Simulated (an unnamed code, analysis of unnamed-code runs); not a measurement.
**V_Sr in SrAl2S4 (Cccm), charge −1**

One charge state (−1) of a vacancy in SrAl2S4 (Cccm), run in a cell of 56 host atoms with 1 Sr taken out.

Method: plane-wave PAW DFT, PBEsol; relaxation and single points of a defect supercell at fixed charge in a uniform background, in the unnamed code.

## (1) The starting structure

The cell holds 55 atoms: 7 Sr, 16 Al and 32 S. Cell: a = 14.695 Å, b = 11.978 Å, c = 11.937 Å, α = 75.8°, β = 52.2°, γ = 52.0°. It derives from SrAl2S4 (space group Cccm). Nearest the centre at fractional (0.875, 0.375, 0.125): S30 at 3.07 Å, S26 at 3.07 Å, S34 at 3.07 Å, S37 at 3.07 Å, S46 at 3.11 Å, S42 at 3.11 Å, S43 at 3.11 Å, S44 at 3.11 Å. The cell carries charge −1.

Known beforehand: the electronic dielectric constant, (5.15, 4.65, 4.64), and the static one, (9.32, 8.46, 7.92), from a response run on this crystal (DFPT, PBEsol) at that run's own cell.

The cell's shortest repeat is 11.8 Å.

Spin is on, and the cell's moment is fixed at 1 μB.

## (2) Relaxation, PBEsol

Random displacements of about 0.05 Å break the site symmetry at the start, so that the relaxation can reach a distorted minimum if there is one. Forces are taken at the zone centre alone. The cell holds 1 electron more than the neutral one, with a uniform background that keeps it neutral on the whole. The electron count is odd, so at least one spin is unpaired; this run locks the moment at 1 μB.

qm1_M1.relax_smeared/input.yaml

```yaml
crystal:
  lattice:
    - [0.0, 10.36681709, 10.41477452]
    - [5.91708563, 0.0, 10.41477452]
    - [5.91708563, 10.36681709, 0.0]
  atoms:
    - { symbol: Sr, position: [0.375, 0.875, 0.125] }
    - { symbol: Sr, position: [0.375, 0.875, 0.625] }
    - { symbol: Sr, position: [0.875, 0.375, 0.125] }
    - { symbol: Sr, position: [0.875, 0.375, 0.625] }
    - { symbol: Sr, position: [0.125, 0.625, 0.375] }
    - { symbol: Sr, position: [0.125, 0.625, 0.875] }
    - { symbol: Sr, position: [0.625, 0.125, 0.375] }
    - { symbol: Sr, position: [0.625, 0.125, 0.875] }
    - { symbol: Al, position: [0.11860939, 0.88139061, 0.11981368] }
    - { symbol: Al, position: [0.11860939, 0.88139061, 0.61981368] }
    - { symbol: Al, position: [0.61860939, 0.38139061, 0.11981368] }
    - { symbol: Al, position: [0.61860939, 0.38139061, 0.61981368] }
    - { symbol: Al, position: [0.38139061, 0.61860939, 0.38018632] }
    - { symbol: Al, position: [0.38139061, 0.61860939, 0.88018632] }
    - { symbol: Al, position: [0.88139061, 0.11860939, 0.38018632] }
    - { symbol: Al, position: [0.88139061, 0.11860939, 0.88018632] }
    - { symbol: Al, position: [0.36981368, 0.13018632, 0.36860939] }
    - { symbol: Al, position: [0.36981368, 0.13018632, 0.86860939] }
    - { symbol: Al, position: [0.86981368, 0.63018632, 0.36860939] }
    - { symbol: Al, position: [0.86981368, 0.63018632, 0.86860939] }
    - { symbol: Al, position: [0.13018632, 0.36981368, 0.13139061] }
    - { symbol: Al, position: [0.13018632, 0.36981368, 0.63139061] }
    - { symbol: Al, position: [0.63018632, 0.86981368, 0.13139061] }
    - { symbol: Al, position: [0.63018632, 0.86981368, 0.63139061] }
    - { symbol: S, position: [0.32363615, 0.67636385, 0.09106717] }
    - { symbol: S, position: [0.32363615, 0.67636385, 0.59106717] }
    - { symbol: S, position: [0.82363615, 0.17636385, 0.09106717] }
    - { symbol: S, position: [0.82363615, 0.17636385, 0.59106717] }
    - { symbol: S, position: [0.17636385, 0.82363615, 0.40893283] }
    - { symbol: S, position: [0.17636385, 0.82363615, 0.90893283] }
    - { symbol: S, position: [0.67636385, 0.32363615, 0.40893283] }
    - { symbol: S, position: [0.67636385, 0.32363615, 0.90893283] }
    - { symbol: S, position: [0.34106717, 0.15893283, 0.07363615] }
    - { symbol: S, position: [0.34106717, 0.15893283, 0.57363615] }
    - { symbol: S, position: [0.84106717, 0.65893283, 0.07363615] }
    - { symbol: S, position: [0.84106717, 0.65893283, 0.57363615] }
    - { symbol: S, position: [0.15893283, 0.34106717, 0.42636385] }
    - { symbol: S, position: [0.15893283, 0.34106717, 0.92636385] }
    - { symbol: S, position: [0.65893283, 0.84106717, 0.42636385] }
    - { symbol: S, position: [0.65893283, 0.84106717, 0.92636385] }
    - { symbol: S, position: [0.41743096, 0.91743096, 0.33256904] }
    - { symbol: S, position: [0.41743096, 0.91743096, 0.83256904] }
    - { symbol: S, position: [0.91743096, 0.41743096, 0.33256904] }
    - { symbol: S, position: [0.91743096, 0.41743096, 0.83256904] }
    - { symbol: S, position: [0.08256904, 0.08256904, 0.16743096] }
    - { symbol: S, position: [0.08256904, 0.08256904, 0.66743096] }
    - { symbol: S, position: [0.58256904, 0.58256904, 0.16743096] }
    - { symbol: S, position: [0.58256904, 0.58256904, 0.66743096] }
    - { symbol: S, position: [0.08256904, 0.58256904, 0.16743096] }
    - { symbol: S, position: [0.08256904, 0.58256904, 0.66743096] }
    - { symbol: S, position: [0.58256904, 0.08256904, 0.16743096] }
    - { symbol: S, position: [0.58256904, 0.08256904, 0.66743096] }
    - { symbol: S, position: [0.41743096, 0.41743096, 0.33256904] }
    - { symbol: S, position: [0.41743096, 0.41743096, 0.83256904] }
    - { symbol: S, position: [0.91743096, 0.91743096, 0.33256904] }
    - { symbol: S, position: [0.91743096, 0.91743096, 0.83256904] }
  supercell: [1, 1, 1]
  defects: [{ vacancy: 2 }]
total_charge: -1
basis:
  ecutwfc: 420
  xc_grid: 2
hamiltonian:
  xc: pbesol
kpoints:
  mp_grid: { grid: [1, 1, 1] }
magnetization:
  spin_polarized: true
  initial_magnetization: 1
  spin_locking: { lock_magnetization: hard }
scf:
  occupations: { method: fermi_dirac, width: 0.01 }
  max_iter: 100
output:
  forces: true
  charged_corrections: { epsilon: [5.15, 4.65, 4.64], static_epsilon: [9.32, 8.46, 7.92] }
relax:
  f_tol: 0.01
  max_steps: 80
  random_displacement: { amplitude: 0.05, seed: 7221 }
checkpoint:
  write: "../qm1_M1.relax_smeared.run"
  compress: false
  write_wavefunctions: true
  write_every: 100000
```

The run is started by

```console
> dft run input.yaml --threads 4 --pin off --max-ram 7536MiB --backend cpu --events-out ev --progress --plain --runs-dir out
```

Numbers of over 12 decimals in the logs are rounded to 6 here.

What it wrote:

```text
[... repeated set-up lines and file paths are left out, and long positions are rounded to six places ...]
Engine: dft, aarch64-unknown-linux-gnu
Pseudopotentials: kind: paw
Pseudopotential: Sr, paw, valence charge 10, recommended cutoff 420 eV (normal), Sr.paw
Pseudopotential: Al, paw, valence charge 3, recommended cutoff 420 eV (normal), Al.paw
Pseudopotential: S, paw, valence charge 6, recommended cutoff 420 eV (normal), S.paw
Functional definition: PBEsol
  exchange = pbesol_x
  correlation = pbesol_c
Crystal: 55 atoms, lattice volume = 1277.713 Å³
Basis set: ecut = 420 eV, 24919 PW (Γ), exchange–correlation on 200×162×160 points (8 copies of the dense FFT grid, shifted against one another)
Bands: 211, of which v1, the nominal top of the filled ones, is band 156 counted from 1 (155 counted from 0)
Symmetry: 1 space group operations
k-points: 1
Non-local potential: Sr, projectors of the file, l = 0: 3, l = 1: 2, l = 2: 2
Non-local potential: Al, projectors of the file, l = 0: 2, l = 1: 2, l = 2: 1
Non-local potential: S, projectors of the file, l = 0: 2, l = 1: 2, l = 2: 2
PAW form: soft (Blöchl's): semilocal exchange-correlation on the pseudo side does not see the compensation charge
PAW frozen core: Sr, regenerated for the run's functional, and the local potential with it (the file was generated under x = pbe(κ = 0.804, μ = 0.219515), c = pbe(β = 0.066725))
PAW frozen core: Al, regenerated for the run's functional, and the local potential with it (the file was generated under x = pbe(κ = 0.804, μ = 0.219515), c = pbe(β = 0.066725))
PAW frozen core: S, regenerated for the run's functional, and the local potential with it (the file was generated under x = pbe(κ = 0.804, μ = 0.219515), c = pbe(β = 0.066725))
PAW one-centre angular grid: Sr, 110 points (default); XC on 64 Gauss nodes
PAW one-centre angular grid: Al, 110 points (default); XC on 64 Gauss nodes
PAW one-centre angular grid: S, 110 points (default); XC on 64 Gauss nodes
Initial density: superposition of atomic densities (chi_scale 0.1, normalization cell, long waves kept (reshape's long-wave potential 0.24 eV rms))
Starting moments: Σ|m| = 1 μB on 55 of 55 sites
Initial wavefunctions: pseudopotential atomic-orbital guess
Functional: x = pbesol(κ = 0.804, μ = 0.123457), c = pbesol(β = 0.046)
SCF iter   1: F=—  HF=-61235.830755 eV  |F-HF|=—  |Δ(HF+E_count)|=         —  Δρ=1.85e-2 (↑1.81e-2 ↓1.85e-2)  dr2=3.30e1  dr2_m=2.61e-2  M=1.000 μB ∫|m|=1.015 μB  β_m=0.30  ethr=3.10e-3  ⟨swp⟩=9.0  Hψ=2472  notcnv=0  defer=36
preconditioner: auto → Resta (q_TF=auto, 2.156 Å⁻¹)  ε∞=4.3  [insulator: Δε(μ)=0.091 eV  Ē_g=9.174 eV  σ=0.010 eV  W_gap=0.98  n_scr=192 (ndim 8)  ℏωp=16.6 eV  f_vac=0.010  D(μ)=2.08/eV (n_scr^D=0)  ε∞_Penn≈4.3]
spin=Collinear: Resta preconditioning applied to the charge; magnetization (m = ρ↑ − ρ↓) channel mixes plain (no charge-response kernel on spin).
SCF iter   2: F=—  HF=-61229.990691 eV  |F-HF|=—  |Δ(HF+E_count)|=    5.84e0  Δρ=1.31e-2 (↑1.29e-2 ↓1.31e-2)  dr2=1.59e1  dr2_m=1.02e-2  M=1.000 μB ∫|m|=1.019 μB  β_m=0.63  ethr=3.10e-3  ⟨swp⟩=4.0  Hψ=816  notcnv=0  defer=94
SCF iter   3: F=—  HF=-61224.630910 eV  |F-HF|=—  |Δ(HF+E_count)|=    5.36e0  Δρ=6.30e-3 (↑2.62e-3 ↓6.30e-3)  dr2=2.15e0  dr2_m=8.30e-2  M=1.000 μB ∫|m|=1.102 μB  β_m=0.62  ethr=3.10e-3  ⟨swp⟩=4.0  Hψ=1170  notcnv=0  defer=96
SCF iter   4: F=—  HF=-61224.493542 eV  |F-HF|=—  |Δ(HF+E_count)|=   1.37e-1  Δρ=3.75e-3 (↑1.62e-3 ↓3.75e-3)  dr2=6.95e-1  dr2_m=2.83e-2  M=1.000 μB ∫|m|=1.087 μB  β_m=0.60  ethr=6.92e-4  ⟨swp⟩=4.0  Hψ=571  notcnv=0  defer=96
SCF iter   5: F=—  HF=-61224.476687 eV  |F-HF|=—  |Δ(HF+E_count)|=   1.69e-2  Δρ=2.96e-3 (↑8.56e-4 ↓2.96e-3)  dr2=4.00e-1  dr2_m=2.12e-2  M=1.000 μB ∫|m|=1.083 μB  β_m=0.55  ethr=2.24e-4  ⟨swp⟩=3.5  Hψ=489  notcnv=0  defer=96
SCF iter   6: F=—  HF=-61224.466900 eV  |F-HF|=—  |Δ(HF+E_count)|=   9.79e-3  Δρ=1.98e-3 (↑5.23e-4 ↓1.98e-3)  dr2=1.86e-1  dr2_m=9.70e-3  M=1.000 μB ∫|m|=1.079 μB  β_m=0.49  ethr=1.29e-4  ⟨swp⟩=3.5  Hψ=435  notcnv=0  defer=96
SCF iter   7: F=—  HF=-61224.463735 eV  |F-HF|=—  |Δ(HF+E_count)|=   3.17e-3  Δρ=4.49e-4 (↑2.90e-4 ↓4.49e-4)  dr2=1.22e-2  dr2_m=3.84e-4  M=1.000 μB ∫|m|=1.071 μB  β_m=0.60  ethr=5.98e-5  ⟨swp⟩=2.0  Hψ=336  notcnv=0  defer=96
SCF iter   8: F=—  HF=-61224.471709 eV  |F-HF|=—  |Δ(HF+E_count)|=   7.97e-3  Δρ=1.85e-4 (↑1.46e-4 ↓1.85e-4)  dr2=3.19e-3  dr2_m=4.92e-5  M=1.000 μB ∫|m|=1.072 μB  β_m=0.68  ethr=3.92e-6  ⟨swp⟩=3.5  Hψ=534  notcnv=0  defer=96
SCF iter   9: F=—  HF=-61224.475880 eV  |F-HF|=—  |Δ(HF+E_count)|=   4.17e-3  Δρ=1.47e-4 (↑6.03e-5 ↓1.47e-4)  dr2=1.38e-3  dr2_m=4.96e-5  M=1.000 μB ∫|m|=1.073 μB  β_m=0.71  ethr=1.03e-6  ⟨swp⟩=3.0  Hψ=539  notcnv=0  defer=96
SCF iter  10: F=—  HF=-61224.478130 eV  |F-HF|=—  |Δ(HF+E_count)|=   2.25e-3  Δρ=1.09e-4 (↑3.18e-5 ↓1.09e-4)  dr2=6.11e-4  dr2_m=2.89e-5  M=1.000 μB ∫|m|=1.073 μB  β_m=0.63  ethr=4.43e-7  ⟨swp⟩=3.0  Hψ=624  notcnv=0  defer=96
SCF iter  11: F=—  HF=-61224.478301 eV  |F-HF|=—  |Δ(HF+E_count)|=   1.71e-4  Δρ=5.49e-5 (↑1.51e-5 ↓5.49e-5)  dr2=1.28e-4  dr2_m=8.08e-6  M=1.000 μB ∫|m|=1.073 μB  β_m=0.75  ethr=1.96e-7  ⟨swp⟩=2.0  Hψ=476  notcnv=0  defer=96
SCF iter  12: F=—  HF=-61224.478381 eV  |F-HF|=—  |Δ(HF+E_count)|=   8.00e-5  Δρ=1.91e-5 (↑6.70e-6 ↓1.91e-5)  dr2=2.10e-5  dr2_m=8.93e-7  M=1.000 μB ∫|m|=1.073 μB  β_m=0.72  ethr=4.11e-8  ⟨swp⟩=2.0  Hψ=520  notcnv=0  defer=96
SCF iter  13: F=—  HF=-61224.478389 eV  |F-HF|=—  |Δ(HF+E_count)|=   7.81e-6  Δρ=6.46e-6 (↑2.92e-6 ↓6.46e-6)  dr2=1.77e-6  dr2_m=1.00e-7  M=1.000 μB ∫|m|=1.073 μB  β_m=0.75  ethr=8.04e-10  ⟨swp⟩=3.0  Hψ=1429  notcnv=0
SCF iter  14: F=—  HF=-61224.478390 eV  |F-HF|=—  |Δ(HF+E_count)|=   6.04e-7  Δρ=4.76e-6 (↑1.34e-6 ↓4.76e-6)  dr2=1.01e-6  dr2_m=5.79e-8  M=1.000 μB ∫|m|=1.073 μB  β_m=0.67  ethr=5.69e-10  ⟨swp⟩=3.0  Hψ=1016  notcnv=0
SCF iter  15: F=—  HF=-61224.478390 eV  |F-HF|=—  |Δ(HF+E_count)|=   4.18e-8  Δρ=2.32e-6 (↑5.80e-7 ↓2.32e-6)  dr2=2.28e-7  dr2_m=1.41e-8  M=1.000 μB ∫|m|=1.073 μB  β_m=0.67  ethr=3.26e-10  ⟨swp⟩=3.0  Hψ=890  notcnv=0
SCF iter  16: F=-61224.478390 eV  HF=-61224.478390 eV  |F-HF|=3.87e-9  |Δ(HF+E_count)|=   2.13e-8  Δρ=6.12e-7 (↑2.91e-7 ↓6.12e-7)  dr2=2.11e-8  dr2_m=8.13e-10  M=1.000 μB ∫|m|=1.073 μB  ethr=7.32e-11  ⟨swp⟩=2.0  Hψ=678  notcnv=0
SCF 1 converged in 16 iterations: F = -61224.478390 eV  dr2 = 2.11e-8
  greatest PAW one-centre occupation: 0.986 electrons in one spin orbital (limit 2), on the Sr atom at site 0 (counted from 0), in its partial waves of l = 0
[...]
relax step   3: F+E_penalty+E_count = -61225.24414199 eV  Δ(F+E_penalty+E_count) = -1.935e-1 eV  max|allowed force component| = 7.543e-2 eV/Å  Δτ_max = 0.1154 Å  (8 SCF iters, dr2 threshold 2.51e-5 eV, accepted)
relax step   4: F+E_penalty+E_count = -61225.25136643 eV  Δ(F+E_penalty+E_count) = -7.224e-3 eV  max|allowed force component| = 1.700e-2 eV/Å  Δτ_max = 0.0241 Å  (9 SCF iters, dr2 threshold 3.56e-7 eV, accepted)
SCF iter   1: F=—  HF=-61225.251057 eV  |F-HF|=—  |Δ(HF+E_count)|=         —  Δρ=1.12e-4 (↑1.06e-4 ↓1.12e-4)  dr2=6.88e-4  dr2_m=5.72e-6  M=1.000 μB ∫|m|=1.090 μB  β_m=0.30  ethr=3.39e-6  ⟨swp⟩=6.0  Hψ=1126  notcnv=0  defer=94
SCF iter   2: F=—  HF=-61225.250989 eV  |F-HF|=—  |Δ(HF+E_count)|=   6.76e-5  Δρ=7.68e-5 (↑7.60e-5 ↓7.68e-5)  dr2=2.95e-4  dr2_m=1.18e-6  M=1.000 μB ∫|m|=1.090 μB  β_m=0.54  ethr=2.21e-7  ⟨swp⟩=1.0  Hψ=486  notcnv=0  defer=94
SCF iter   3: F=—  HF=-61225.250981 eV  |F-HF|=—  |Δ(HF+E_count)|=   8.23e-6  Δρ=1.14e-4 (↑2.61e-5 ↓1.14e-4)  dr2=5.47e-4  dr2_m=3.21e-5  M=1.000 μB ∫|m|=1.090 μB  β_m=0.41  ethr=9.49e-8  ⟨swp⟩=2.0  Hψ=478  notcnv=0  defer=94
SCF iter   4: F=—  HF=-61225.250951 eV  |F-HF|=—  |Δ(HF+E_count)|=   2.97e-5  Δρ=1.36e-5 (↑1.06e-5 ↓1.36e-5)  dr2=1.05e-5  dr2_m=1.99e-7  M=1.000 μB ∫|m|=1.090 μB  β_m=0.49  ethr=9.49e-8  ⟨swp⟩=2.0  Hψ=376  notcnv=0  defer=94
SCF iter   5: F=—  HF=-61225.252026 eV  |F-HF|=—  |Δ(HF+E_count)|=   1.07e-3  Δρ=7.50e-6 (↑4.28e-6 ↓7.50e-6)  dr2=3.28e-6  dr2_m=9.82e-8  M=1.000 μB ∫|m|=1.090 μB  β_m=0.49  ethr=3.38e-9  ⟨swp⟩=2.0  Hψ=540  notcnv=0  defer=94
SCF iter   6: F=—  HF=-61225.252026 eV  |F-HF|=—  |Δ(HF+E_count)|=   9.01e-8  Δρ=3.11e-6 (↑2.24e-6 ↓3.11e-6)  dr2=5.40e-7  dr2_m=1.31e-8  M=1.000 μB ∫|m|=1.090 μB  β_m=0.54  ethr=1.05e-9  ⟨swp⟩=2.0  Hψ=337  notcnv=0  defer=94
SCF iter   7: F=—  HF=-61225.252026 eV  |F-HF|=—  |Δ(HF+E_count)|=   6.47e-8  Δρ=1.57e-6 (↑9.39e-7 ↓1.57e-6)  dr2=1.28e-7  dr2_m=4.26e-9  M=1.000 μB ∫|m|=1.090 μB  β_m=0.59  ethr=1.74e-10  ⟨swp⟩=3.0  Hψ=595  notcnv=0  defer=94
iter 8 did not close the SCF: its close was put off for a magnetic moment that had not settled (scf_convergence_deferred on its scf_iter line)
SCF iter   8: F=-61225.252026 eV  HF=-61225.252026 eV  |F-HF|=7.19e-9  |Δ(HF+E_count)|=   3.02e-8  Δρ=5.87e-7 (↑3.92e-7 ↓5.87e-7)  dr2=2.25e-8  dr2_m=4.74e-10  M=1.000 μB ∫|m|=1.090 μB  β_m=0.65  ethr=3.22e-11  ⟨swp⟩=3.0  Hψ=1038  notcnv=0
SCF iter   9: F=-61225.252026 eV  HF=-61225.252026 eV  |F-HF|=2.66e-9  |Δ(HF+E_count)|=   1.31e-8  Δρ=2.86e-7 (↑1.56e-7 ↓2.86e-7)  dr2=4.97e-9  dr2_m=1.52e-10  M=1.000 μB ∫|m|=1.090 μB  ethr=7.23e-12  ⟨swp⟩=1.5  Hψ=905  notcnv=0
SCF 5 converged in 9 iterations: F = -61225.252026 eV  dr2 = 4.97e-9
relax step   5: F+E_penalty+E_count = -61225.25202574 eV  Δ(F+E_penalty+E_count) = -6.593e-4 eV  max|allowed force component| = 6.301e-3 eV/Å  Δτ_max = 0.0061 Å  (9 SCF iters, accepted)
NSCF: frozen V_eff on 1 k-points
the band table was solved once a step of the walk had ended and its energy, with any forces and stress, was formed, with the checks that follow a solve (2044 applications of the Hamiltonian). They found nothing against the state; [...]
SCF converged after 9 iterations
Stability checked in part: among states of this total moment the steps that led to this state did not find it unstable. No probe was made; neither looks for a lower state of another moment (fixed_total_moment; see scf.lower_state_search)
Magnetization: 1.0000 μB (156.0000 up, 155.0000 down)
Absolute magnetization: 1.0890 μB (∫|ρ↑−ρ↓|, with the PAW one-centre terms)
Spin contamination: 0.0004 ħ² per cell (⟨S²⟩ above its minimum at these occupations)
Per-site moments (μB) at R_I (Å): [(0.000678486, 1.257146), (0.000537307, 1.272749), (0.000679773, 1.257348), [... 52 left out ...]
Free energy (F): -61225.252026 eV
Harris-Foulkes:  -61225.252026 eV  (|F-HF|=2.66e-9)
Internal energy: -61225.246160 eV  (E = F + TS)
E sigma→0 (E₀):  -61225.249093 eV
Entropy (-TS):   -0.005866 eV (-0.107 meV/atom)
Fermi energy:    4.184801 (↑ 6.020620, ↓ 4.184538) eV
--- Per-component energies (eV) ---
  E_band       = -973.025561
  E_kinetic    = 5546.304151
  E_local      = -10126.058618  (includes V_loc(G=0)·N_el)
  E_nonlocal   = 2501.473105
  E_hartree    = 3021.863480
  E_xc         = -4934.610944
  E_vxc        = -4427.437231  (∫ρ·V_xc dr)
  E_paw        = -44483.488230  (= ΣΔE_a)
  E_vpaw       = -511.034389  (= ΣTr[D̂ρ^β])
  E_aug_tail   = 0.000001  (compensation charges beyond the density's cutoff)
  E_ewald      = -12753.958138
  E_core_change = 3.229034  (= ΣΔE_core)
  E_smearing   = -0.005866  (= −TS)
  E_closure    = -0.000000  (closes the sum)
  E_deformation_potential = -11.866847  (in the stress; not in F)
  Σ components = -61225.252026   (vs F -61225.252026, Δ=0.00e0)
--- Forces (eV/Å), atoms counted from 1 ---
  atom   1  Sr     0.00119613    -0.00145571     0.00127040
  atom   2  Sr     0.00003378     0.00127576    -0.00027099
  [... 7 atoms left out ...]
  atom  10  Al    -0.00129987     0.00114898    -0.00630096
  [... 9 atoms left out ...]
  atom  20  Al    -0.00222836     0.00116846     0.00444495
  [... 5 atoms left out ...]
  atom  26  S      0.00019700    -0.00283101    -0.00076166
  [... 3 atoms left out ...]
  atom  30  S      0.00095968    -0.00048849    -0.00029454
  [... 3 atoms left out ...]
  atom  34  S      0.00090066    -0.00047365    -0.00035148
  [... 2 atoms left out ...]
  atom  37  S     -0.00050219     0.00062173    -0.00062068
  [... 4 atoms left out ...]
  atom  42  S     -0.00059942    -0.00202196     0.00143093
  atom  43  S     -0.00040647     0.00125181     0.00300462
  atom  44  S      0.00037011    -0.00147696    -0.00187728
  [... 1 atom left out ...]
  atom  46  S      0.00277995     0.00142649    -0.00161500
  [... 9 atoms left out ...]
  max |Σ_I F_I| component: 1.53e-5 eV/Å
--- Charged-cell corrections in eV (Makov–Payne, q = -1.000 e, ε = [9.320, 8.460, 7.920]) ---
  F (periodic)     = -61225.252026  (uncorrected; the corrections below are reported, never added to it)
  E_corr1          = +0.223219  (monopole, q²α_M/2ε̄L, of the cell on which ε is isotropic)
  F Makov-Payne    = -61225.028807  (F + E_corr1; no measured alignment; for a localised charge, not one spread in a band: unchecked)
  no potential alignment in this run, which stands beside a crystal: run the host's input off dft write-host-input, and read the two finished runs by dft place-levels (neither reads a slab, a wire or a sheet, whose cell leaves a vacuum)
--- Band table (eV) ---
  k-point 0 ↑: bands = ["-29.5895", "-29.5830", "-29.5746", "-29.4334", [... 203 left out ...] "10.2611", "10.3847", "10.4285", "10.4553"]
  k-point 0 ↓: bands = ["-29.5895", "-29.5832", "-29.5746", "-29.4331", [... 203 left out ...] "10.2697", "10.3921", "10.4348", "10.4637"]
--- Relaxed structure (5 steps of the walk, 5 accepted, 0 SCFs on fresh bases) ---
  F+E_penalty+E_count = -61225.25202574 eV   max|allowed force component| = 6.301e-3 eV/Å
  atoms:
    - { symbol: Sr, position: [0.374698, 0.875003, 0.125182] }
    - { symbol: Sr, position: [0.374421, 0.875039, 0.625386] }
    [... 7 atoms left out ...]
    - { symbol: Al, position: [0.626339, 0.381239, 0.119199] }
    [... 9 atoms left out ...]
    - { symbol: Al, position: [0.122496, 0.368922, 0.131635] }
    [... 5 atoms left out ...]
    - { symbol: S, position: [0.825165, 0.171948, 0.091960] }
    [... 3 atoms left out ...]
    - { symbol: S, position: [0.671465, 0.325631, 0.411044] }
    [... 3 atoms left out ...]
    - { symbol: S, position: [0.841169, 0.660728, 0.076000] }
    [... 2 atoms left out ...]
    - { symbol: S, position: [0.160229, 0.341627, 0.922350] }
    [... 4 atoms left out ...]
    - { symbol: S, position: [0.915220, 0.416063, 0.339439] }
    - { symbol: S, position: [0.915589, 0.415733, 0.829524] }
    - { symbol: S, position: [0.088505, 0.079092, 0.166142] }
    [... 1 atom left out ...]
    - { symbol: S, position: [0.578730, 0.588999, 0.166319] }
    [... 9 atoms left out ...]
```

The job ended after 73 s (4 threads of Arm Neoverse V2, shared host; peak memory 2 GiB; 4.6 min of CPU time).

Relaxation path:

| step | energy less that of the first step (eV) | largest force component (eV/Å) |
| --- | --- | --- |
| 1 | 0.0000 | 1.3625 |
| 2 | -0.5722 | 0.6332 |
| 3 | -0.7658 | 0.0754 |
| 4 | -0.7730 | 0.0170 |
| 5 | -0.7736 | 0.0063 |

The atoms that moved most (Å, from the sites as typed, ahead of the random displacement, the mean shift of all atoms taken out):

| atom | dx | dy | dz | length |
| --- | --- | --- | --- | --- |
| Al10 | -0.007 | 0.075 | 0.085 | 0.113 |
| Al19 | 0.006 | 0.076 | -0.083 | 0.113 |
| Al20 | -0.006 | -0.076 | -0.084 | 0.113 |
| Al14 | 0.006 | -0.076 | 0.083 | 0.113 |
| S42 | 0.030 | 0.050 | -0.032 | 0.067 |
| S46 | 0.029 | -0.050 | 0.033 | 0.066 |
| S44 | -0.030 | 0.050 | 0.031 | 0.066 |
| S43 | -0.030 | -0.049 | -0.031 | 0.065 |

The largest force component ends at 0.0063 eV/Å, within the tolerance of 0.01 eV/Å. The energy fell by 0.77 eV, counted from the randomly displaced start.

The atoms nearest to the centre after the run:

| atom | distance (Å) |
| --- | --- |
| S37 | 3.092 |
| S34 | 3.095 |
| S26 | 3.103 |
| S30 | 3.103 |
| S43 | 3.158 |
| S42 | 3.158 |
| S44 | 3.159 |
| S46 | 3.163 |

[end of part 1 of 2]

[Logs are printed without paths, hosts, clocks, repeated set-up lines and the standing remarks that a program may print on its own settings, such as how far it seeks lower states.]

[Hosts, paths, dates, database ids (printed as entryN), source tags and the programs' standing remarks are cut or masked in the printed files.]

[A defect's name tells the site on which it was built; relaxed atoms can leave that site.]

[For some hosts the program warned that the k-mesh of the response run may be too coarse for force constants and the static dielectric constant; such warnings are not shown here.]
